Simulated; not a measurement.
# TiSi: parallel and opposed starts

Does TiSi prefer parallel or opposed moments?

Calculated with an electronic-structure code; PBEsol; plane-wave spin-polarised DFT, collinear, default PAW files, self-consistent single point.

### Step 1. The starting structure

It takes space group Pmm2 (No. 25, orthorhombic). Conventional cell: a = 3.618 Å, b = 6.492 Å, c = 4.973 Å, α = 90.00°, β = 90.00°, γ = 90.00°. Nearest to Ti lie 6 Si at 2.31 to 2.54 Å. Ti has 6 Si at 2.51 to 2.58 Å nearest. Ti has 6 Si at 2.44 to 2.81 Å nearest. Ti has 6 Si at 2.41 to 2.63 Å nearest. Nearest to Si lie 6 Ti at 2.41 to 2.58 Å. Si has 6 Ti at 2.31 to 2.81 Å and 1 Si at 2.75 Å nearest. Farther neighbours are not listed.

### Step 2. Run 1 (ferro ++++)

The first start has every moment pointing the same way.

The input, input.yaml:

```yaml
crystal:
  lattice:
    - [3.618, 0.0, 0.0]
    - [0.0, 6.492, 0.0]
    - [0.0, 0.0, 4.973]
  atoms:
    - { symbol: Ti, position: [0.0, 0.5, 0.0], spin: 1.0 }
    - { symbol: Ti, position: [0.5, 0.5, 0.5], spin: 1.0 }
    - { symbol: Ti, position: [0.5, 0.0, 0.5], spin: 1.0 }
    - { symbol: Ti, position: [0.0, 0.0, 0.0], spin: 1.0 }
    - { symbol: Si, position: [0.0, 0.766, 0.625] }
    - { symbol: Si, position: [0.0, 0.234, 0.625] }
    - { symbol: Si, position: [0.5, 0.288, 0.078] }
    - { symbol: Si, position: [0.5, 0.712, 0.078] }
magnetization:
  spin_polarized: true
kpoints:
  mp_grid: { grid: [10, 6, 8] }
hamiltonian:
  xc: pbesol
scf:
  occupations: { method: fermi_dirac, width: 0.15 }
  lower_state_search: "off"
checkpoint:
  write: ground.run
  compress: false
  write_wavefunctions: false
  write_every: 100000
```

On the command line:

```sh
dft run input.yaml --threads 4 --pin off --max-ram 8192MiB --backend cpu --events-out ev --progress --plain --runs-dir out
```

Numbers of over 12 decimals in the logs are rounded to 6 here.

The log of the run:

```text
band count auto-derived: 44 (N_el = 64.0; filled up to band 32; 42 by the electrons, moments and atoms)
Engine: dft, aarch64-unknown-linux-gnu
Pseudopotentials: kind: paw
Pseudopotential: Ti, paw, valence charge 12, recommended cutoff 420 eV (normal), Ti.paw
Pseudopotential: Si, paw, valence charge 4, recommended cutoff 420 eV (normal), Si.paw
Functional definition: PBEsol
  exchange = pbesol_x
  correlation = pbesol_c
Crystal: 8 atoms, lattice volume = 116.806 Å³
Basis set: ecut = 420 eV, 2281 PW (Γ)
Bands: 44, of which v1, the nominal top of the filled ones, is band 32 counted from 1 (31 counted from 0)
Symmetry: 4 space group operations
Space group: Pmm2 (ITA 25), of the structure as read, at distance tolerance 4.9e-5 Å
Magnetic group: BNS 25.57 (UNI 155), of the structure as read, at distance tolerance 4.9e-5 Å
k-points: 120 of 480 (time reversal used)
Non-local potential: Ti, projectors of the file, l = 0: 3, l = 1: 2, l = 2: 3, l = 3: 1
Non-local potential: Si, projectors of the file, l = 0: 2, l = 1: 2, l = 2: 2
PAW form: soft (Blöchl's): semilocal exchange-correlation on the pseudo side does not see the compensation charge
PAW frozen core: Ti, regenerated for the run's functional, and the local potential with it (the file was generated under x = pbe(κ = 0.804, μ = 0.219515), c = pbe(β = 0.066725))
PAW frozen core: Si, regenerated for the run's functional, and the local potential with it (the file was generated under x = pbe(κ = 0.804, μ = 0.219515), c = pbe(β = 0.066725))
PAW one-centre angular grid: Ti, 590 points (default); XC on 64 Gauss nodes
PAW one-centre angular grid: Si, 110 points (default); XC on 64 Gauss nodes
Initial density: superposition of atomic densities (chi_scale 0.1, normalization cell)
Starting moments: Σ|m| = 4 μB on 4 of 8 sites
Initial wavefunctions: pseudopotential atomic-orbital guess
Functional: x = pbesol(κ = 0.804, μ = 0.123457), c = pbesol(β = 0.046)
SCF iter   1: F=—  HF=-12384.275187 eV  |F-HF|=—  |Δ(HF+E_count)|=         —  Δρ=6.06e-2 (↑6.06e-2 ↓3.36e-2)  dr2=8.38e0  dr2_m=1.54e0  M=1.400 μB ∫|m|=1.466 μB  β_m=0.30  ethr=3.10e-3  ⟨swp⟩=6.0  Hψ=44829  notcnv=0
preconditioner: auto → Kerker (q_TF=auto, 2.468 Å⁻¹)  [metal: Δε(μ)=0.001 eV  Ē_g=5.916 eV  σ=0.150 eV  W_gap=0.00  n_scr=32 (ndim 8)  ℏωp=19.4 eV  f_vac=0.000  D(μ)=6.14/eV (n_scr^D=56)]
spin=Collinear: Kerker preconditioning applied to the charge; magnetization (m = ρ↑ − ρ↓) channel mixes plain (no charge-response kernel on spin).
SCF iter   2: F=—  HF=-12383.520413 eV  |F-HF|=—  |Δ(HF+E_count)|=   7.55e-1  Δρ=3.82e-2 (↑3.82e-2 ↓2.52e-2)  dr2=1.45e0  dr2_m=8.31e-1  M=1.270 μB ∫|m|=1.330 μB  β_m=0.30  ethr=3.10e-3  ⟨swp⟩=3.4  Hψ=20612  notcnv=0
SCF iter   3: F=—  HF=-12383.374845 eV  |F-HF|=—  |Δ(HF+E_count)|=   1.46e-1  Δρ=2.48e-2 (↑2.48e-2 ↓2.21e-2)  dr2=6.09e-1  dr2_m=4.78e-1  M=1.108 μB ∫|m|=1.164 μB  β_m=0.30  ethr=2.27e-3  ⟨swp⟩=2.1  Hψ=13675  notcnv=0
SCF iter   4: F=—  HF=-12383.305649 eV  |F-HF|=—  |Δ(HF+E_count)|=   6.92e-2  Δρ=1.88e-2 (↑1.47e-2 ↓1.88e-2)  dr2=1.46e-1  dr2_m=2.80e-1  M=0.973 μB ∫|m|=1.024 μB  β_m=0.30  ethr=9.52e-4  ⟨swp⟩=2.2  Hψ=15914  notcnv=0
SCF iter   5: F=—  HF=-12383.314203 eV  |F-HF|=—  |Δ(HF+E_count)|=   8.55e-3  Δρ=1.33e-2 (↑1.27e-2 ↓1.33e-2)  dr2=1.57e-2  dr2_m=1.79e-1  M=0.819 μB ∫|m|=0.866 μB  β_m=0.30  ethr=2.28e-4  ⟨swp⟩=2.3  Hψ=17696  notcnv=0
SCF iter   6: F=—  HF=-12383.338771 eV  |F-HF|=—  |Δ(HF+E_count)|=   2.46e-2  Δρ=1.05e-2 (↑1.05e-2 ↓1.01e-2)  dr2=3.03e-3  dr2_m=1.13e-1  M=0.700 μB ∫|m|=0.742 μB  β_m=0.30  ethr=2.46e-5  ⟨swp⟩=2.1  Hψ=14690  notcnv=0
SCF iter   7: F=—  HF=-12383.355899 eV  |F-HF|=—  |Δ(HF+E_count)|=   1.71e-2  Δρ=8.32e-3 (↑8.10e-3 ↓8.32e-3)  dr2=5.93e-4  dr2_m=7.21e-2  M=0.600 μB ∫|m|=0.638 μB  β_m=0.30  ethr=4.74e-6  ⟨swp⟩=2.5  Hψ=20288  notcnv=0
SCF iter   8: F=—  HF=-12383.367644 eV  |F-HF|=—  |Δ(HF+E_count)|=   1.17e-2  Δρ=6.60e-3 (↑6.60e-3 ↓6.60e-3)  dr2=1.14e-4  dr2_m=4.66e-2  M=0.515 μB ∫|m|=0.549 μB  β_m=0.30  ethr=9.26e-7  ⟨swp⟩=2.0  Hψ=17852  notcnv=0
Mixer restart at iter 8: flushing history
spin-set hold released at iteration 8 (site moments contracting): the magnetisation degrees of freedom join the quasi-Newton model from the next iteration; the mixer history was flushed
SCF iter   9: F=—  HF=-12383.375520 eV  |F-HF|=—  |Δ(HF+E_count)|=   7.88e-3  Δρ=5.36e-3 (↑5.36e-3 ↓5.31e-3)  dr2=7.90e-5  dr2_m=3.05e-2  M=0.442 μB ∫|m|=0.473 μB  β_m=0.52  ethr=1.78e-7  ⟨swp⟩=2.5  Hψ=21114  notcnv=0
[...]
SCF iter  13: F=—  HF=-12383.394467 eV  |F-HF|=—  |Δ(HF+E_count)|=   2.03e-4  Δρ=2.16e-4 (↑1.44e-4 ↓2.16e-4)  dr2=1.05e-4  dr2_m=1.90e-5  M=0.016 μB ∫|m|=0.025 μB  β_m=0.80  ethr=1.23e-7  ⟨swp⟩=2.0  Hψ=18891  notcnv=0
SCF iter  14: F=—  HF=-12383.394483 eV  |F-HF|=—  |Δ(HF+E_count)|=   1.63e-5  Δρ=7.49e-5 (↑7.49e-5 ↓7.41e-5)  dr2=2.58e-5  dr2_m=3.66e-6  M=-0.001 μB ∫|m|=0.009 μB  β_m=0.87  ethr=1.23e-7  ⟨swp⟩=2.0  Hψ=17010  notcnv=0
SCF iter  15: F=—  HF=-12383.394486 eV  |F-HF|=—  |Δ(HF+E_count)|=   2.82e-6  Δρ=5.94e-5 (↑5.03e-5 ↓5.94e-5)  dr2=1.62e-5  dr2_m=1.46e-6  M=-0.002 μB ∫|m|=0.005 μB  β_m=0.81  ethr=4.03e-8  ⟨swp⟩=2.2  Hψ=15242  notcnv=0
SCF iter  16: F=—  HF=-12383.394486 eV  |F-HF|=—  |Δ(HF+E_count)|=   1.47e-7  Δρ=3.34e-5 (↑2.74e-5 ↓3.34e-5)  dr2=4.58e-6  dr2_m=5.02e-7  M=-0.001 μB ∫|m|=0.003 μB  β_m=0.88  ethr=2.53e-8  ⟨swp⟩=1.3  Hψ=10675  notcnv=0
SCF iter  17: F=—  HF=-12383.394486 eV  |F-HF|=—  |Δ(HF+E_count)|=   2.51e-7  Δρ=1.66e-5 (↑1.66e-5 ↓1.62e-5)  dr2=1.91e-6  dr2_m=7.80e-8  M=-0.001 μB ∫|m|=0.001 μB  β_m=0.71  ethr=7.16e-9  ⟨swp⟩=2.1  Hψ=13017  notcnv=0
iter 18 did not close the SCF: its close was put off for a magnetic moment that had not settled (scf_convergence_deferred on its scf_iter line)
SCF iter  18: F=-12383.394486 eV  HF=-12383.394486 eV  |F-HF|=1.45e-8  |Δ(HF+E_count)|=   3.08e-8  Δρ=2.95e-6 (↑2.23e-6 ↓2.95e-6)  dr2=2.05e-8  dr2_m=4.68e-9  M=-0.000 μB ∫|m|=0.000 μB  β_m=0.81  ethr=1.56e-10  ⟨swp⟩=2.0  Hψ=24422  notcnv=0
iter 19 did not close the SCF: its close was put off for a magnetic moment that had not settled (scf_convergence_deferred on its scf_iter line)
SCF iter  19: F=-12383.394486 eV  HF=-12383.394486 eV  |F-HF|=6.60e-10  |Δ(HF+E_count)|=   5.18e-9  Δρ=1.03e-6 (↑7.06e-7 ↓1.03e-6)  dr2=1.29e-9  dr2_m=6.71e-10  M=-0.000 μB ∫|m|=0.000 μB  β_m=0.90  ethr=3.21e-11  ⟨swp⟩=1.0  Hψ=25943  notcnv=0
SCF iter  20: F=-12383.394486 eV  HF=-12383.394486 eV  |F-HF|=1.75e-10  |Δ(HF+E_count)|=  8.42e-10  Δρ=3.38e-7 (↑3.38e-7 ↓2.07e-7)  dr2=2.28e-10  dr2_m=5.95e-11  M=-0.000 μB ∫|m|=0.000 μB  ethr=2.02e-12  ⟨swp⟩=1.0  Hψ=26763  notcnv=0
WARN: the starting moments were not kept: the SCF closed with an absolute magnetisation of 2.8e-5 μB, where they sum to 4 μB in size (4 sites). That is at most 0.1 of that sum. Measured as dr2_m measures the in/out step, that magnetisation stands 6.3e-11 eV from none, at or under the dr2_threshold of 1.0e-7 eV: it is no larger than a step whose dr2_m would equal this threshold. The system may hold no moment; this SCF [...]
SCF 1 converged in 20 iterations: F = -12383.394486 eV  dr2 = 2.28e-10
  greatest PAW one-centre occupation: 0.999 electrons in one spin orbital (limit 2), on the Ti atom at site 1 (counted from 0), in its partial waves of l = 0
SCF converged after 20 iterations
Magnetization: -0.0000 μB (32.0000 up, 32.0000 down)
Absolute magnetization: 0.0000 μB (∫|ρ↑−ρ↓|, with the PAW one-centre terms)
Spin contamination: 0.0000 ħ² per cell (⟨S²⟩ above its minimum at these occupations)
Per-site moments (μB) at R_I (Å): [(3.0287193688737974e-6, 0.951182), (-3.7477011249748244e-6, 1.035232), (-6.753327730117997e-6, 1.007602), (2.5358170764217856e-6, 0.992190), (5.872148137188625e-7, 0.992190), (5.872148136597614e-7, 0.992190), (-5.681867060270464e-8, 0.951182), (-5.681867054224172e-8, 0.951182)]
Free energy (F): -12383.394486 eV
Harris-Foulkes:  -12383.394486 eV  (|F-HF|=1.75e-10)
Internal energy: -12382.903184 eV  (E = F + TS)
E sigma→0 (E₀):  -12383.148835 eV
Entropy (-TS):   -0.491302 eV (-61.413 meV/atom)
Fermi energy:    12.768602 eV
--- Per-component energies (eV) ---
  E_band       = -525.063657
  E_kinetic    = 1277.964745
  E_local      = -3808.527768  (includes V_loc(G=0)·N_el)
  E_nonlocal   = 146.627271
  E_hartree    = 1622.347480
  E_xc         = -617.947103
  E_vxc        = -689.443747  (∫ρ·V_xc dr)
  E_paw        = -6088.699548  (= ΣΔE_a)
  E_vpaw       = -696.379588  (= ΣTr[D̂ρ^β])
  E_aug_tail   = 0.000511  (compensation charges beyond the density's cutoff)
  E_ewald      = -4915.352550
  E_core_change = 0.683780  (= ΣΔE_core)
  E_smearing   = -0.491302  (= −TS)
  E_closure    = 0.000000  (closes the sum)
  Σ components = -12383.394486   (vs F -12383.394486, Δ=0.00e0)
```

Wall time 69 s (4 threads of Arm Neoverse V1, shared host); peak memory 1 GiB.

The site moment vanishes on all atoms.

The run ends non-magnetic by the rule used here (no moment over 0.15 μB; the largest is 0.000).

### Step 3. Order 2, typed as antiferro +−−+

Opposed moments come next; the k mesh has the same density, so that energies compare.

Edit input.yaml of step 2 so:

```diff
@@ -7,4 +7,4 @@
     - { symbol: Ti, position: [0.0, 0.5, 0.0], spin: 1.0 }
-    - { symbol: Ti, position: [0.5, 0.5, 0.5], spin: 1.0 }
-    - { symbol: Ti, position: [0.5, 0.0, 0.5], spin: 1.0 }
+    - { symbol: Ti, position: [0.5, 0.5, 0.5], spin: -1.0 }
+    - { symbol: Ti, position: [0.5, 0.0, 0.5], spin: -1.0 }
     - { symbol: Ti, position: [0.0, 0.0, 0.0], spin: 1.0 }
```

The log of the run:

```text
[...]
Crystal: 8 atoms, lattice volume = 116.806 Å³
Basis set: ecut = 420 eV, 2281 PW (Γ)
Bands: 44, of which v1, the nominal top of the filled ones, is band 32 counted from 1 (31 counted from 0)
[... 1 set-up line left out ...]
[...]
k-points: 120 of 480 (time reversal used)
[...]
Starting moments: Σ|m| = 4 μB on 4 of 8 sites
Starting magnetic order: compensated ferrimagnet; no operation exchanges its spin sublattices
[...]
SCF iter   1: F=—  HF=-12384.290208 eV  |F-HF|=—  |Δ(HF+E_count)|=         —  Δρ=5.59e-2 (↑4.08e-2 ↓5.59e-2)  dr2=8.29e0  dr2_m=1.53e0  M=0.017 μB ∫|m|=1.338 μB  β_m=0.30  ethr=3.10e-3  ⟨swp⟩=6.0  Hψ=45595  notcnv=0
[...]
SCF iter  20: F=-12383.394486 eV  HF=-12383.394486 eV  |F-HF|=2.76e-10  |Δ(HF+E_count)|=  2.66e-10  Δρ=3.16e-7 (↑1.46e-7 ↓3.16e-7)  dr2=2.94e-10  dr2_m=2.36e-11  M=0.000 μB ∫|m|=0.000 μB  ethr=1.00e-12  ⟨swp⟩=1.0  Hψ=27192  notcnv=0
[...]
SCF 1 converged in 20 iterations: F = -12383.394486 eV  dr2 = 2.94e-10
[...]
SCF converged after 20 iterations
Magnetization: 0.0000 μB (32.0000 up, 32.0000 down)
Absolute magnetization: 0.0000 μB (∫|ρ↑−ρ↓|, with the PAW one-centre terms)
[...]
Per-site moments (μB) at R_I (Å): [(1.1343828212808056e-7, 0.951182), (5.417773395999453e-6, 1.035232), (-2.192603517288655e-6, 1.007602), (6.022501971776155e-6, 0.992190), (1.8005205562871237e-7, 0.992190), (1.8005205574682844e-7, 0.992190), (2.5458830258886057e-8, 0.951182), (2.5458830191352477e-8, 0.951182)]
Free energy (F): -12383.394486 eV
[...]
Internal energy: -12382.903183 eV  (E = F + TS)
E sigma→0 (E₀):  -12383.148835 eV
Entropy (-TS):   -0.491303 eV (-61.413 meV/atom)
Fermi energy:    12.768600 eV
[...]
```

It took 73 s on 4 threads; peak memory 1 GiB.

The site moment vanishes on all atoms.

The run ends non-magnetic by the rule used here (no moment over 0.15 μB; the largest is 0.000).

### Step 4. Outcome

```
lowest state found        : non-magnetic
starts that kept a moment : 0 of 2
```

**Reading.** None of the 2 starts keeps a moment, so these runs find no magnetism at this level; orders in larger cells may still exist. The runs' energies spread over under 0.001 meV an atom.

To bear in mind: Only free energies at a smearing of 0.15 eV are compared; with states at the Fermi level the differences shift at zero width. Only the starts of this study were tried; further patterns, canted and longer-period orders are not in the ranking. The cell is a database entry; whether it is the phase that this substance takes at low temperature was not checked, so the results belong to this structure alone. The program's own search for lower states was off in the run that this rests on.

[Logs and program files are shortened in this print: banners, set-up blocks, solver, clock and traceback lines can be left out without a mark of their own.]

[Logs are printed without paths, hosts, clocks, repeated set-up lines and the standing remarks that a program may print on its own settings, such as how far it seeks lower states.]

[Hosts, paths, dates, database ids (printed as entryN), source tags and the programs' standing remarks are cut or masked in the printed files.]

[Where a cell is said to come from a database of computed structures, the database is the Materials Project.]
